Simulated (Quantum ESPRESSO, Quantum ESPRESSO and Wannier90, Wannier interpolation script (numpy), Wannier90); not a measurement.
**MnPt3: cost and accuracy of the Hall conductivities**

Cheaper and tighter settings are run for MnPt3. Which results move, and what do they cost?

Calculated with Quantum ESPRESSO and Wannier90; PBE, plane waves, spinors with spin–orbit coupling; Wannier interpolation.

## 1. The starting structure

It takes space group Pm-3m (No. 221, cubic). Conventional cell: a = 3.900 Å, b = 3.900 Å, c = 3.900 Å, α = 90.00°, β = 90.00°, γ = 90.00°. Nearest to Mn lie 12 Pt at 2.76 Å. Nearest to Pt lie 4 Mn at 2.76 Å and 8 Pt at 2.76 Å. Farther neighbours are not listed.

The cell is taken from the Crystallography Open Database. 

## 2. Self-consistent run, Quantum ESPRESSO

Without spin–orbit coupling the anomalous Hall conductivity of a collinear magnet vanishes, so the run uses two-component states. It also sets the energy scale for the windows of the Wannier step. With the coupling on, the direction of the moments lowers the symmetry and decides which components may be finite.

Starting order: parallel moments, majority spin along (0.00, 0.00, 1.00).

Input file scf.in:

```
&control
  calculation = 'scf', prefix = 'w', outdir = './tmp', pseudo_dir = './pseudo'
/
&system
  ibrav = 0, nat = 4, ntyp = 2
  ecutwfc = 72
  occupations = 'smearing', smearing = 'fd', degauss = 0.003675
  nbnd = 107
  noncolin = .true., lspinorb = .true.
  starting_magnetization(1) = 0.350, angle1(1) = 0.0000, angle2(1) = 0.0000
/
&electrons
  conv_thr = 1e-09, mixing_beta = 0.4, mixing_mode = 'plain', electron_maxstep = 100
/
CELL_PARAMETERS angstrom
 3.90000000 0.00000000 0.00000000
 0.00000000 3.90000000 0.00000000
 0.00000000 0.00000000 3.90000000
ATOMIC_SPECIES
 Mn 1.0 Mn.upf
 Pt 1.0 Pt.upf
ATOMIC_POSITIONS crystal
 Mn 0.00000000 0.00000000 0.00000000
 Pt 0.00000000 0.50000000 0.50000000
 Pt 0.50000000 0.00000000 0.50000000
 Pt 0.50000000 0.50000000 0.00000000
K_POINTS automatic
 5 5 5 0 0 0
```

The run is started by

```console
$ OMP_NUM_THREADS=1 mpirun -n 8 pw.x -nk 8 -in scf.in > scf.out
```

The log of the run:

```text
[excerpt: banner, timings and solver notes left out]
Program PWSCF v.7.5 starts
     bravais-lattice index     =            0
     lattice parameter (alat)  =       7.3699  a.u.
     unit-cell volume          =     400.3045 (a.u.)^3
     number of atoms/cell      =            4
     number of atomic types    =            2
     number of electrons       =        69.00
     number of Kohn-Sham states=          107
[...]
Called by *egterg:
     Called by h_psi:
                                        0.00s GPU  (     181 calls)
     General routines
     Parallel routines
=------------------------------------------------------------------------------=
   JOB DONE.
=------------------------------------------------------------------------------=
=------------------------------------------------------------------------------=
   JOB DONE.
=------------------------------------------------------------------------------=
[key lines of the parts left out:]
total magnetization       =    -0.00     0.00     4.13 Bohr mag/cell
!    total energy              =   -1002.77894813 Ry
the Fermi energy is    21.6451 ev
convergence has been achieved in  14 iterations
```

It took 69 s on 8 MPI ranks of Arm Neoverse V2, shared host.

This step gave:

```
Fermi energy           : 21.65 eV
magnetization          : 0, 0, 4.13 μB
absolute magnetization : 4.41 μB
```

The run ends ferromagnetic, in the typed pattern.

## 3. States on the Wannier mesh

This interface needs every point of a uniform mesh, without symmetry, and many empty states for the outer window.

Input file nscf.in:

```
&control
  calculation = 'nscf', prefix = 'w', outdir = './tmp', pseudo_dir = './pseudo', verbosity = 'low'
/
&system
  ibrav = 0, nat = 4, ntyp = 2
  ecutwfc = 72
  occupations = 'smearing', smearing = 'fd', degauss = 0.003675
  nbnd = 178
  noncolin = .true., lspinorb = .true.
  starting_magnetization(1) = 0.350, angle1(1) = 0.0000, angle2(1) = 0.0000
  nosym = .true., noinv = .true.
/
&electrons
  conv_thr = 1e-09, mixing_beta = 0.4, mixing_mode = 'plain', electron_maxstep = 100, diago_full_acc = .true.
/
CELL_PARAMETERS angstrom
 3.90000000 0.00000000 0.00000000
 0.00000000 3.90000000 0.00000000
 0.00000000 0.00000000 3.90000000
ATOMIC_SPECIES
 Mn 1.0 Mn.upf
 Pt 1.0 Pt.upf
ATOMIC_POSITIONS crystal
 Mn 0.00000000 0.00000000 0.00000000
 Pt 0.00000000 0.50000000 0.50000000
 Pt 0.50000000 0.00000000 0.50000000
 Pt 0.50000000 0.50000000 0.00000000
K_POINTS crystal
27
 0.0000000000 0.0000000000 0.0000000000 0.03703704
 0.0000000000 0.0000000000 0.3333333333 0.03703704
 0.0000000000 0.0000000000 0.6666666667 0.03703704
 ... (the rest of the uniform mesh)
```

The run is started by

```console
$ OMP_NUM_THREADS=1 mpirun -n 8 pw.x -nk 8 -in nscf.in > nscf.out
```

The log of the run:

```text
[excerpt: banner, timings and solver notes left out]
[banner, memory and clock lines left out]
     bravais-lattice index     =            0
     lattice parameter (alat)  =       7.3699  a.u.
     unit-cell volume          =     400.3045 (a.u.)^3
     number of atoms/cell      =            4
     number of atomic types    =            2
     number of electrons       =        69.00
     number of Kohn-Sham states=          178
     kinetic-energy cutoff     =      72.0000  Ry
     charge density cutoff     =     288.0000  Ry
[...]
56.6051  56.7849  58.0281  58.1777  58.4228  58.4987  58.5103  59.0289
    59.4496  59.6338  59.9939  60.0919  60.1884  60.2208  60.4156  60.4451
    61.2128  61.2353  61.4723  61.5074  62.0763  62.1647  62.8163  62.9270
    64.2741  64.4333  64.8107  64.8553  64.9322  65.0596  65.2464  65.2721
    66.4397  66.8723
     the Fermi energy is    21.8114 ev
     (compare with:    21.6451 eV, computed in scf)
     XML data file, pseudopotentials, collected wavefunctions
                                        0.00s GPU  (     158 calls)
                                        0.00s GPU  (     158 calls)
```

The job ended after 2.3 min (8 MPI ranks; 19 min of CPU time).

## 4. The interface to Wannier90

Overlaps between neighbouring points give spreads and the position operator; the spin matrices serve the spin current.

Input file pw2wan.in:

```
&inputpp
  outdir = './tmp', prefix = 'w', seedname = 'w'
  write_mmn = .true., write_amn = .true., write_spn = .true., spn_formatted = .true.
/
```

The run is started by

```console
$ OMP_NUM_THREADS=1 mpirun -n 8 pw2wannier90.x -in pw2wan.in > pw2wannier90.out
```

The log of the run:

```text
[excerpt: banner, timings and solver notes left out]
[banner, memory and clock lines left out]
     Reading nscf_save data
     ./tmp/w.save/
     IMPORTANT: XC functional enforced from input :
     Exchange-correlation= PBE
                           (   1   4   3   4   0   0   0)
     Any further DFT definition will be discarded
     Please, verify this is what you really want
     Reading collected, re-writing distributed wavefunctions
      Spin CASE ( non-collinear )
  Wannier mode is: standalone
  -----------------
  *** Reading nnkp
  -----------------
[...]
0.000000    0.000000    0.000000  1  1  1    1.000000
[... cut ...]
  *** Compute  A projections
  Number of local k points =       27
  AMN calculated
  ---------------
  *** Compute  M
  ---------------
  Number of local k points =       27
  MMN calculated
  ------------------
  *** Compute  Spin
  ------------------
  Number of local k points =       27
  SPIN calculated
  *** Orbital terms are not computed
  *** SHC terms are not computed
  ----------------
  *** Write bands
  ----------------
  *** Plot info is not printed
  *** Parity info is not printed
  ------------
  *** Stop pp
  ------------
     Internal routines:
     Internal routines:
```

Elapsed: 17 s, on 8 MPI ranks.

## 5. Wannier90

The subspace is chosen for smoothness across the zone with the frozen states kept; with no localisation steps the functions are the projections of the trial orbitals on that subspace.

Input file w.win:

```
num_wann = 72
num_bands = 146
exclude_bands = 1-32
dis_win_max = 64.55
dis_froz_max = 23.65
dis_num_iter = 100
dis_conv_tol = 1e-7
dis_mix_ratio = 0.8
num_iter = 0
conv_tol = 1e-6
conv_window = 4
num_print_cycles = 50
guiding_centres = true
spinors = true
spn_formatted = true
write_u_matrices = true
begin projections
f=0.000000,0.000000,0.000000:s;p;d
f=0.000000,0.500000,0.500000:s;p;d
f=0.500000,0.000000,0.500000:s;p;d
f=0.500000,0.500000,0.000000:s;p;d
end projections
begin unit_cell_cart
ang
 3.90000000 0.00000000 0.00000000
 0.00000000 3.90000000 0.00000000
 0.00000000 0.00000000 3.90000000
end unit_cell_cart
begin atoms_frac
Mn 0.00000000 0.00000000 0.00000000
Pt 0.00000000 0.50000000 0.50000000
Pt 0.50000000 0.00000000 0.50000000
Pt 0.50000000 0.50000000 0.00000000
end atoms_frac
mp_grid = 3 3 3
begin kpoints
 0.0000000000 0.0000000000 0.0000000000
 0.0000000000 0.0000000000 0.3333333333
 0.0000000000 0.0000000000 0.6666666667
 ... (the rest of the uniform mesh)
end kpoints
```

The run is started by

```console
$ OMP_NUM_THREADS=1 mpirun -n 8 wannier90.x w > wannier90.out
```

The log of the run:

```text
[excerpt: banners, tables of k-points and intermediate centres left out]
                                    SYSTEM
                                    ------
                              Lattice Vectors (Ang)
                    a_1     3.900000   0.000000   0.000000
                    a_2     0.000000   3.900000   0.000000
                    a_3     0.000000   0.000000   3.900000
                   Unit Cell Volume:      59.31900  (Ang^3)
                        Reciprocal-Space Vectors (Ang^-1)
                    b_1     1.611073   0.000000   0.000000
[...]
 All done: wannier90 exiting
```

Read from the output:

```
gauge-invariant spread : 51.67 Å²
diagonal spread        : 3.57e-4 Å²
off-diagonal spread    : 37.22 Å²
total spread           : 88.89 Å²
```

Interpolated by postw90 (geninterp) along a path through the zone, the model misses the run's bands near the Fermi energy by 39 meV r.m.s. (425 meV at most).

## 6. Berry-phase sums

The Berry curvature peaks sharply where spin–orbit coupling splits states near the Fermi energy, so the sum is repeated on finer meshes, and a temperature smooths the occupation step.

A script takes Wannier90's subspace and gauge as they are, with no iterations of its own, and reads the exact spin matrices. Pairs of states closer than 0.02 eV are damped in the spin and orbital sums (the key broadening serves the optics alone). Meshes are rounded to multiples of the Wannier mesh, and the results are averaged over the point group, which imposes its zeros and equalities. The key l_leaves_out drops the listed p shells from the orbital operator. Vectors are given as (σ_yz, σ_zx, σ_xy). The axis is that of the majority spin, which the programs print as a positive magnetization (up less down electrons); the magnetic moment of electrons points against their spin, so papers that count along it give the other sign.

Input file berry.in:

```
seed = w
model = wannier90
reduce_mesh = true
fermi_energy = 21.64505
temperature = 300
threads = 8
electrons = 37
moments = -0.000 0.000 3.751  -0.000 0.000 0.131  0.000 0.000 0.131  -0.000 -0.000 0.123
meshes = 24 24 24  54 54 54  81 81 81
outer_window = 11.66 64.55
frozen_window = 11.66 23.65
l_leaves_out = 2 5 8 11  # p shells of the metals
broadening = 0.1
plane = -0.5 -0.5 -0.0  1 0 0  0 1 0
plane_points = 61
node_window = 0.2
node_mesh = 10
```

The run is started by

```console
$ python berry.py berry.in
```

The log of the run:

```text
Wannier interpolation of Berry-phase quantities

 bands 146, functions 72, k-points 27 (3 3 3), neighbours 6
 states in the outer window: 138 to 145; frozen: 41 to 43
 subspace: Omega_I = 51.6692 A^2 [...]; least singular value of the projections 1.41e-01; [...]; share on the trial orbitals 0.9915
 total spread 88.8887 A^2
   n      centre (A)                     spread (A^2)
   1    0.0000    0.0000    0.0000     1.5797
   2    0.0000    0.0000    0.0000     1.6829
   3    0.0000    0.0000    0.0000     1.6423
   4    0.0000    0.0000    0.0000     1.7726
   5    0.0000    0.0000    0.0000     1.6441
   6    0.0000    0.0000    0.0000     1.7701
[...]
sums are averaged over 16 operations of the point group (8 with time reversal)
 Fermi level of the model for 37 electrons at 300 K: 21.6726 eV (+28 meV from the typed one)
 model ready after 19 s

 anomalous Hall conductivity at the Fermi level (S/cm)
   mesh            T = 0: yz          zx          xy    |  T: yz          zx          xy       seconds   points summed
   24   24   24          0.0         0.0     -1486.0  |         0.0         0.0     -1423.2      26.3     13824
   54   54   54          0.0         0.0     -1470.0  |         0.0         0.0     -1466.2      28.4     14850
   81   81   81          0.0         0.0     -1516.6  |         0.0         0.0     -1455.9      74.9     39690
 mesh 24 24 24: spin Hall z:xy x:yz y:zx     867.2     -66.7     439.7; orbital    1656.0    1410.5    1606.2; Nernst   0.000   0.000  -3.990
 mesh 54 54 54: spin Hall z:xy x:yz y:zx     867.0     -89.9     433.7; orbital    1656.5    1420.3    1605.8; Nernst   0.000   0.000  -4.492
 mesh 81 81 81: spin Hall z:xy x:yz y:zx     864.7    -103.5     438.5; orbital    1668.5    1413.0    1608.1; Nernst   0.000   0.000  -3.750
 largest part removed by the averaging on the shifted mesh 24 24 24 (noise of model and mesh): ahc 7, shc 34, ohc 37

 at the Fermi level, T = 300 K: states below 37.000, density of states 3.262 /eV a cell
 anomalous Nernst conductivity yz zx xy (A/(m K)):     0.000     0.000    -3.750
 plasma energies xx yy zz (eV):    5.271    5.271    5.355
 spin moment of the model (muB):    0.000    0.000    4.182
 orbital moment about the atoms (muB):   0.0000   0.0000   0.0464
 spin Hall conductivity ((hbar/e) S/cm); rows current, columns field
   x         0.0        0.0        0.0
             0.0        0.0     -103.5
             0.0     -438.5        0.0
   y         0.0        0.0      103.5
             0.0        0.0        0.0
           438.5        0.0        0.0
   z         0.0      864.7        0.0
          -864.7        0.0        0.0
             0.0        0.0        0.0
 orbital (atom-centred) Hall conductivity ((hbar/e) S/cm); rows current, columns field
   x         0.0        0.0        0.0
             0.0        0.0     1413.0
             0.0    -1608.1        0.0
   y         0.0        0.0    -1413.0
             0.0        0.0        0.0
          1608.1        0.0        0.0
   z         0.0     1668.5        0.0
         -1668.5        0.0        0.0
             0.0        0.0        0.0
[...]
curvature map on 61 x 61 points: largest |Omega| x y z (A^2)        0.0        0.0      473.4

 touching points of neighbouring bands within 0.2 eV: 37 found (26 s; the search isn't exhaustive)
    k (fractional)              lower band  E-EF (eV)  Chern number
   0.1260  -0.0800  -0.5000       38       0.133 line or unresolved
  -0.0800   0.1260   0.5000       38       0.133 line or unresolved
  -0.0917  -0.5000  -0.2059       38      -0.188 line or unresolved
  -0.5000  -0.0917  -0.2059       38      -0.188 line or unresolved
   0.0000   0.0000   0.0118       30       0.187 line or unresolved
   0.3182  -0.1723   0.0000       37       0.000 line or unresolved
  -0.1724   0.3182   0.0000       37       0.000 line or unresolved
   0.0000   0.0000   0.0385       31       0.168 line or unresolved
   0.0000   0.0556  -0.1733       34      -0.023       +1
   0.3963  -0.3823  -0.5000       36       0.081 line or unresolved
  -0.3823   0.3963   0.5000       36       0.081 line or unresolved
   0.2098   0.0000   0.0476       35      -0.060       +1
   0.0000   0.2098   0.0476       35      -0.060       +1
  -0.4862  -0.4929  -0.5000       36       0.015 line or unresolved
   0.0000  -0.1288  -0.0601       32      -0.155       +1
  -0.1288   0.0000  -0.0601       32      -0.155       +1
   0.0168   0.0168   0.2206       35      -0.093       +1
  -0.1619  -0.1813   0.0286       36       0.188 line or unresolved
   0.4705  -0.4705   0.4136       36       0.119       +1
  -0.4705   0.4705   0.4136       36       0.119       +1
  -0.4705   0.4705  -0.4136       36       0.119       -1
   0.4705  -0.4705  -0.4136       36       0.119       -1
   0.1104   0.0320   0.0000       33       0.153 line or unresolved
   0.0320   0.1104   0.0000       33       0.153 line or unresolved
  -0.3549   0.5000  -0.3361       37       0.070       +1
   0.5000  -0.3549  -0.3361       37       0.070       +1
   0.0199   0.2283   0.0000       36      -0.091 line or unresolved
   0.2283   0.0199   0.0000       36      -0.091 line or unresolved
  -0.5000   0.0917  -0.2059       38      -0.188 line or unresolved
   0.0917  -0.5000  -0.2059       38      -0.188 line or unresolved
   0.3271   0.2004   0.0000       37      -0.147 line or unresolved
   0.2004   0.3271   0.0000       37      -0.147 line or unresolved
  -0.5000   0.3549  -0.3361       37       0.070       +1
   0.3549  -0.5000  -0.3361       37       0.070       +1
   0.3549  -0.5000   0.3361       37       0.070       -1
  -0.5000   0.3549   0.3361       37       0.070       -1
   0.1619   0.1813   0.0285       36       0.188 line or unresolved

 done after 196 s
```

It took 3.3 min on 8 threads; peak memory 0.78 GiB; 20 min of CPU time.

The model misses the run's bands near the Fermi energy by more than 50 meV r.m.s. or 400 meV, so its sums are not taken as properties.

Numbers from this step:

```yaml
least_singular_value_of_the_projections: 0.1414
miss_along_the_path_near_the_fermi_energy_r_m_s: 0.0387 eV
miss_along_the_path_near_the_fermi_energy_largest: 0.4251 eV
```

## 7. Self-consistent run, Quantum ESPRESSO

The chain is run anew with the cutoff, the self-consistent mesh, the Wannier mesh and the top of the frozen window raised together, so their effects aren't told apart.

Starting order: parallel moments, majority spin along (0.00, 0.00, 1.00).

Edit scf.in of step 2 so:

```diff
@@ -5,3 +5,3 @@
   ibrav = 0, nat = 4, ntyp = 2
-  ecutwfc = 72
+  ecutwfc = 82
   occupations = 'smearing', smearing = 'fd', degauss = 0.003675
@@ -27,2 +27,2 @@
 K_POINTS automatic
- 5 5 5 0 0 0
+ 6 6 6 0 0 0
```

The run is started by

```console
$ OMP_NUM_THREADS=1 mpirun -n 8 pw.x -nk 8 -in scf.in > scf.out
```

The log of the run:

```text
[excerpt: banner, timings and solver notes left out]
[banner, memory and clock lines left out]
     bravais-lattice index     =            0
     lattice parameter (alat)  =       7.3699  a.u.
     unit-cell volume          =     400.3045 (a.u.)^3
     number of atoms/cell      =            4
     number of atomic types    =            2
     number of electrons       =        69.00
[...]
xc contribution           =    -179.85145085 Ry
     ewald contribution        =    -742.52407023 Ry
     total magnetization       =    -0.00    -0.00     4.13 Bohr mag/cell
     absolute magnetization    =     4.38 Bohr mag/cell
     convergence has been achieved in  14 iterations
     XML data file, charge density, pseudopotentials, collected wavefunctions
                                        0.00s GPU  (     280 calls)
                                        0.00s GPU  (     280 calls)
[key lines of the parts left out:]
!    total energy              =   -1002.79961498 Ry
the Fermi energy is    21.7121 ev
```

It took 2.6 min on 8 MPI ranks; 21 min of CPU time.

Read from the output:

```
Fermi energy           : 21.71 eV
magnetization          : 0, 0, 4.13 μB
absolute magnetization : 4.38 μB
```

The run ends ferromagnetic, in the typed pattern.

Against the run before, the free energy moves by -70 meV an atom.

[end of part 1 of 3]

[Logs and program files are shortened in this print: banners, set-up blocks, solver, clock and traceback lines can be left out without a mark of their own.]

[Logs are printed without paths, hosts, clocks, repeated set-up lines and the standing remarks that a program may print on its own settings, such as how far it seeks lower states.]

[Hosts, paths, dates, database ids (printed as entryN), source tags and the programs' standing remarks are cut or masked in the printed files.]

[Where a cell is said to come from a database of computed structures, the database is the Materials Project.]

[Lattice constants of own cells that a recipe calls measured were typed without a cited source.]
